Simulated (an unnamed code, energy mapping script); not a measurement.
# CrCuSe2: exchange couplings from total energies, part 2 of 2

Aim: the exchange couplings of CrCuSe2 from the energies of a few collinear orders, and the ordering temperature that they give.

PBE with U = 3.5 eV on Cr d and U = 6 eV on Cu d, ortho-atomic projectors; plane waves, U on orthogonalised atomic orbitals unless named otherwise, collinear spin, no spin–orbit coupling.

So far. Step 8 (Parallel start in cell C (8 atoms)): The run ends ferromagnetic. For each magnetic atom its energy differs from the parallel run of the first cell by -0.01 meV, an error that one common reference would have brought in. Step 9 (Compensated +− start in cell C (8 atoms)): The run ends antiferromagnetic, 43.13 meV a magnetic atom above the parallel order of its cell.

## 10. Run 7 (parallel; cell D, 8 atoms)

A new cell needs its own zero of energy.

This run holds the same structure in another cell (b 6.367 → 3.676 Å, c 6.797 → 13.087 Å, α 99.0 → 81.9°, β 105.7 → 81.9°, γ 90.0 → 60.0°).

Contents of input.yaml:

```yaml
crystal:
  lattice:
    - [1.838, -3.183509385, 0.0]
    - [3.676, 0.0, 0.0]
    - [1.838, -1.061169795, 12.913333334]
  atoms:
    - { symbol: Cr, position: [0.0, 0.0, 0.0], spin: 3.0 }
    - { symbol: Cr, position: [0.5, 0.5, 0.5], spin: 3.0 }
    - { symbol: Cu, position: [0.928, 0.928, 0.216] }
    - { symbol: Cu, position: [0.428, 0.428, 0.716] }
    - { symbol: Se, position: [0.8695, 0.8695, 0.3915] }
    - { symbol: Se, position: [0.3695, 0.3695, 0.8915] }
    - { symbol: Se, position: [0.6305, 0.6305, 0.1085] }
    - { symbol: Se, position: [0.1305, 0.1305, 0.6085] }
magnetization:
  spin_polarized: true
kpoints:
  mp_grid: { grid: [11, 11, 11] }
hamiltonian:
  xc: pbe
  hubbard:
    sites:
      - { species: Cr, l: d, u_eff: 3.5 }
      - { species: Cu, l: d, u_eff: 6.0 }
      - { site: 0, l: d, u_eff: 3.5, starting_ns: [{ spin: up, occupation_matrix: cr1_major }, { spin: down, occupation_matrix: cr1_minor }] }
      - { site: 1, l: d, u_eff: 3.5, starting_ns: [{ spin: up, occupation_matrix: cr1_major }, { spin: down, occupation_matrix: cr1_minor }] }
      - { site: 2, l: d, u_eff: 6.0, starting_ns: [{ spin: up, occupation_matrix: cu2_major }, { spin: down, occupation_matrix: cu2_minor }] }
      - { site: 3, l: d, u_eff: 6.0, starting_ns: [{ spin: up, occupation_matrix: cu2_major }, { spin: down, occupation_matrix: cu2_minor }] }
    projectors: ortho-atomic
    occupation_matrices:
      cr1_major:
        matrix:
          - [0.986, 0.0, 0.0, 0.0, 0.0]
          - [0.0, 0.708, 0.0, 0.0, 0.186]
          - [0.0, 0.0, 0.708, 0.186, 0.0]
          - [0.0, 0.0, 0.186, 0.865, 0.0]
          - [0.0, 0.186, 0.0, 0.0, 0.865]
      cr1_minor:
        matrix:
          - [0.061, 0.0, 0.0, 0.0, 0.0]
          - [0.0, 0.174, 0.0, 0.0, -0.082]
          - [0.0, 0.0, 0.174, -0.082, 0.0]
          - [0.0, 0.0, -0.082, 0.111, 0.0]
          - [0.0, -0.082, 0.0, 0.0, 0.111]
      cu2_major:
        matrix:
          - [0.982, 0.0, 0.0, 0.0, 0.0]
          - [0.0, 0.993, 0.0, 0.0, -0.002]
          - [0.0, 0.0, 0.993, -0.002, 0.0]
          - [0.0, 0.0, -0.002, 0.995, 0.0]
          - [0.0, -0.002, 0.0, 0.0, 0.995]
      cu2_minor:
        matrix:
          - [0.983, 0.0, 0.0, 0.0, 0.0]
          - [0.0, 0.985, 0.0, 0.0, -0.004]
          - [0.0, 0.0, 0.985, -0.004, 0.0]
          - [0.0, 0.0, -0.004, 0.992, 0.0]
          - [0.0, -0.004, 0.0, 0.0, 0.992]
scf:
  occupations: { method: fermi_dirac, width: 0.05 }
output:
  eigenvalues: true
```

Command:

```console
$ dft run input.yaml --threads 4 --pin off --max-ram 8192MiB --backend cpu --events-out ev --progress --plain --runs-dir out
```

Run time: 2.8 min. Hardware: 4 threads of Arm Neoverse V2, shared host; peak memory 2.8 GiB; 11 min of CPU time.

The run ends ferromagnetic. For each magnetic atom its energy differs from the parallel run of the first cell by -0.15 meV, an error that one common reference would have brought in.

## 11. Run 8 (compensated +−; cell D, 8 atoms)

This order reverses 0 of the 6 neighbours at 3.68 Å, 0 of the 6 neighbours at 6.37 Å and 6 of the 6 neighbours at 6.80 Å, counted for an average magnetic atom.

input.yaml: that of step 10 with these lines changed.

```diff
@@ -7,3 +7,3 @@
     - { symbol: Cr, position: [0.0, 0.0, 0.0], spin: 3.0 }
-    - { symbol: Cr, position: [0.5, 0.5, 0.5], spin: 3.0 }
+    - { symbol: Cr, position: [0.5, 0.5, 0.5], spin: -3.0 }
     - { symbol: Cu, position: [0.928, 0.928, 0.216] }
@@ -25,3 +25,3 @@
       - { site: 0, l: d, u_eff: 3.5, starting_ns: [{ spin: up, occupation_matrix: cr1_major }, { spin: down, occupation_matrix: cr1_minor }] }
-      - { site: 1, l: d, u_eff: 3.5, starting_ns: [{ spin: up, occupation_matrix: cr1_major }, { spin: down, occupation_matrix: cr1_minor }] }
+      - { site: 1, l: d, u_eff: 3.5, starting_ns: [{ spin: up, occupation_matrix: cr1_minor }, { spin: down, occupation_matrix: cr1_major }] }
       - { site: 2, l: d, u_eff: 6.0, starting_ns: [{ spin: up, occupation_matrix: cu2_major }, { spin: down, occupation_matrix: cu2_minor }] }
```

Run time: 2.9 min. Hardware: 4 threads; peak memory 2.9 GiB.

The run ends antiferromagnetic, 5.04 meV a magnetic atom below the parallel order of its cell.

## 12. Order 9: parallel, cell E of 12 atoms

Contents of input.yaml:

```yaml
crystal:
  lattice:
    - [1.838, -3.183509385, 0.0]
    - [-3.676, 0.0, 0.0]
    - [0.0, 0.0, -19.370000001]
  atoms:
    - { symbol: Cr, position: [0.666666667, 0.333333333, 0.666666667], spin: 3.0 }
    - { symbol: Cr, position: [0.333333333, 0.666666667, 0.333333333], spin: 3.0 }
    - { symbol: Cr, position: [0.0, 0.0, 0.0], spin: 3.0 }
    - { symbol: Cu, position: [0.666666667, 0.333333333, 0.522666667] }
    - { symbol: Cu, position: [0.333333333, 0.666666667, 0.189333333] }
    - { symbol: Cu, position: [0.0, 0.0, 0.856] }
    - { symbol: Se, position: [0.666666667, 0.333333333, 0.405666667] }
    - { symbol: Se, position: [0.333333333, 0.666666667, 0.072333333] }
    - { symbol: Se, position: [0.0, 0.0, 0.739] }
    - { symbol: Se, position: [0.666666667, 0.333333333, 0.927666667] }
    - { symbol: Se, position: [0.333333333, 0.666666667, 0.594333333] }
    - { symbol: Se, position: [0.0, 0.0, 0.261] }
magnetization:
  spin_polarized: true
kpoints:
  mp_grid: { grid: [11, 11, 2] }
hamiltonian:
  xc: pbe
  hubbard:
    sites:
      - { species: Cr, l: d, u_eff: 3.5 }
      - { species: Cu, l: d, u_eff: 6.0 }
      - { site: 0, l: d, u_eff: 3.5, starting_ns: [{ spin: up, occupation_matrix: cr1_major }, { spin: down, occupation_matrix: cr1_minor }] }
      - { site: 1, l: d, u_eff: 3.5, starting_ns: [{ spin: up, occupation_matrix: cr1_major }, { spin: down, occupation_matrix: cr1_minor }] }
      - { site: 2, l: d, u_eff: 3.5, starting_ns: [{ spin: up, occupation_matrix: cr1_major }, { spin: down, occupation_matrix: cr1_minor }] }
      - { site: 3, l: d, u_eff: 6.0, starting_ns: [{ spin: up, occupation_matrix: cu2_major }, { spin: down, occupation_matrix: cu2_minor }] }
      - { site: 4, l: d, u_eff: 6.0, starting_ns: [{ spin: up, occupation_matrix: cu2_major }, { spin: down, occupation_matrix: cu2_minor }] }
      - { site: 5, l: d, u_eff: 6.0, starting_ns: [{ spin: up, occupation_matrix: cu2_major }, { spin: down, occupation_matrix: cu2_minor }] }
    projectors: ortho-atomic
    occupation_matrices:
      cr1_major:
        matrix:
          - [0.986, 0.0, 0.0, 0.0, 0.0]
          - [0.0, 0.708, 0.0, 0.0, 0.186]
          - [0.0, 0.0, 0.708, 0.186, 0.0]
          - [0.0, 0.0, 0.186, 0.865, 0.0]
          - [0.0, 0.186, 0.0, 0.0, 0.865]
      cr1_minor:
        matrix:
          - [0.061, 0.0, 0.0, 0.0, 0.0]
          - [0.0, 0.174, 0.0, 0.0, -0.082]
          - [0.0, 0.0, 0.174, -0.082, 0.0]
          - [0.0, 0.0, -0.082, 0.111, 0.0]
          - [0.0, -0.082, 0.0, 0.0, 0.111]
      cu2_major:
        matrix:
          - [0.982, 0.0, 0.0, 0.0, 0.0]
          - [0.0, 0.993, 0.0, 0.0, -0.002]
          - [0.0, 0.0, 0.993, -0.002, 0.0]
          - [0.0, 0.0, -0.002, 0.995, 0.0]
          - [0.0, -0.002, 0.0, 0.0, 0.995]
      cu2_minor:
        matrix:
          - [0.983, 0.0, 0.0, 0.0, 0.0]
          - [0.0, 0.985, 0.0, 0.0, -0.004]
          - [0.0, 0.0, 0.985, -0.004, 0.0]
          - [0.0, 0.0, -0.004, 0.992, 0.0]
          - [0.0, -0.004, 0.0, 0.0, 0.992]
scf:
  occupations: { method: fermi_dirac, width: 0.05 }
output:
  eigenvalues: true
```

Wall time 89 s (4 threads); peak memory 1.9 GiB; 5.8 min of CPU time.

The run ends ferromagnetic. For each magnetic atom its energy differs from the parallel run of the first cell by -0.28 meV, an error that one common reference would have brought in.

## 13. Run 10 (uncompensated ++−; cell E, 12 atoms)

This order reverses 0 of the 6 neighbours at 3.68 Å, 0 of the 6 neighbours at 6.37 Å and 4 of the 6 neighbours at 6.80 Å, counted for an average magnetic atom.

input.yaml: that of step 12 with these lines changed.

```diff
@@ -8,3 +8,3 @@
     - { symbol: Cr, position: [0.333333333, 0.666666667, 0.333333333], spin: 3.0 }
-    - { symbol: Cr, position: [0.0, 0.0, 0.0], spin: 3.0 }
+    - { symbol: Cr, position: [0.0, 0.0, 0.0], spin: -3.0 }
     - { symbol: Cu, position: [0.666666667, 0.333333333, 0.522666667] }
@@ -30,3 +30,3 @@
       - { site: 1, l: d, u_eff: 3.5, starting_ns: [{ spin: up, occupation_matrix: cr1_major }, { spin: down, occupation_matrix: cr1_minor }] }
-      - { site: 2, l: d, u_eff: 3.5, starting_ns: [{ spin: up, occupation_matrix: cr1_major }, { spin: down, occupation_matrix: cr1_minor }] }
+      - { site: 2, l: d, u_eff: 3.5, starting_ns: [{ spin: up, occupation_matrix: cr1_minor }, { spin: down, occupation_matrix: cr1_major }] }
       - { site: 3, l: d, u_eff: 6.0, starting_ns: [{ spin: up, occupation_matrix: cu2_major }, { spin: down, occupation_matrix: cu2_minor }] }
```

The job ended after 1.8 min (4 threads; peak memory 1.9 GiB; 6.9 min of CPU time).

The run ends ferrimagnetic, 2.86 meV a magnetic atom below the parallel order of its cell (energies taken at zero occupation width, not the printed F).

## 14. From energies to couplings

Each energy difference is a sum of couplings weighted by the pairs that the order reverses. A few near shells are fitted to the differences by least squares. Energies are those extrapolated to zero occupation width, not the free energies F.

The orders side by side; each is measured from the parallel order in the same cell and on the same mesh:

| order | atoms | energy (meV a magnetic atom) | moments (μB) | moments kept as typed | opposed neighbours at 3.68, 6.37, 6.80 Å |
| --- | --- | --- | --- | --- | --- |
| parallel in cell A | 8 | 0.00 | 3.16 | yes | 0, 0, 0 |
| compensated +− in cell A | 8 | 52.10 | 3.10 | yes | 4, 4, 4 |
| parallel in cell B | 12 | 0.00 | 3.16 | yes | 0, 0, 0 |
| uncompensated ++− in cell B | 12 | 32.00 | 3.10 to 3.13 | yes | 4, 0, 2.67 |
| parallel in cell C | 8 | 0.00 | 3.16 | yes | 0, 0, 0 |
| compensated +− in cell C | 8 | 43.13 | 3.11 | yes | 4, 4, 2 |
| parallel in cell D | 8 | 0.00 | 3.16 | yes | 0, 0, 0 |
| compensated +− in cell D | 8 | -5.04 | 3.17 | yes | 0, 0, 6 |
| parallel in cell E | 12 | 0.00 | 3.16 | yes | 0, 0, 0 |
| uncompensated ++− in cell E | 12 | -2.86 | 3.16 to 3.17 | yes | 0, 0, 4 |

Couplings from the energies, with E = −Σ J e·e over ordered pairs:

| pair | distance (Å) | neighbours | J (meV) |
| --- | --- | --- | --- |
| Cr–Cr | 3.68 | 6 | 4.27 |
| Cr–Cr | 6.37 | 6 | 1.99 |
| Cr–Cr | 6.80 | 6 | 0.260 |
| Cr–Cr | 7.73 | 6 | -0.661 |

These orders cannot tell some unfitted shells from fitted ones: the value at 3.68 Å holds J(3.68) + J(7.35), the value at 6.37 Å holds J(6.37) − J(7.35) and the value at 6.80 Å holds J(6.80) + 2 J(8.56); other unfitted shells add to the values wholly or in part. No temperature is drawn.

The script's first fit left out a shell that the energies need; these couplings were computed anew from the same energies.

Limits of this fit: some orders are gapless and others have a gap.

## 15. Outcome

| Property | Result |
| --- | --- |
| lowest order tried | compensated +− in cell D |
| largest fitted value (a combination of shells), Cr–Cr at 3.68 Å | 4.27 meV |

Of the orders tried, CrCuSe2 prefers the order “compensated +− in cell D” under PBE+U (3.5/6 eV), with 0 of 6 neighbours at 3.68 Å, 0 of 6 neighbours at 6.37 Å and 6 of 6 neighbours at 6.80 Å opposed. The largest fitted value is 4.3 meV, at 3.68 Å. It is a combination of shells that these orders cannot split, so neither its size nor its sign can be laid on that pair alone. The orders also reverse pairs at 7.35 and 8.56 Å, which are not fitted, so the fitted values hold their part too. The 5 differences hold only 4 independent equations for a pair model, so the fit of 4 couplings has none to spare and its small miss tests the pair form alone. In the fitted orders moments change by up to 2.0 % against the parallel run of the same cell, so their size stays put. With a near shell that the orders cannot separate, no temperature is given. The fit is in doubt: some orders are gapless and others have a gap. The couplings are then rough, the small ones most of all.

[Logs and program files are shortened in this print: banners, set-up blocks, solver, clock and traceback lines can be left out without a mark of their own.]

[Logs are printed without paths, hosts, clocks, repeated set-up lines and the standing remarks that a program may print on its own settings, such as how far it seeks lower states.]

[Hosts, paths, dates, database ids (printed as entryN), source tags and the programs' standing remarks are cut or masked in the printed files.]

[Where a cell is said to come from a database of computed structures, the database is the Materials Project.]
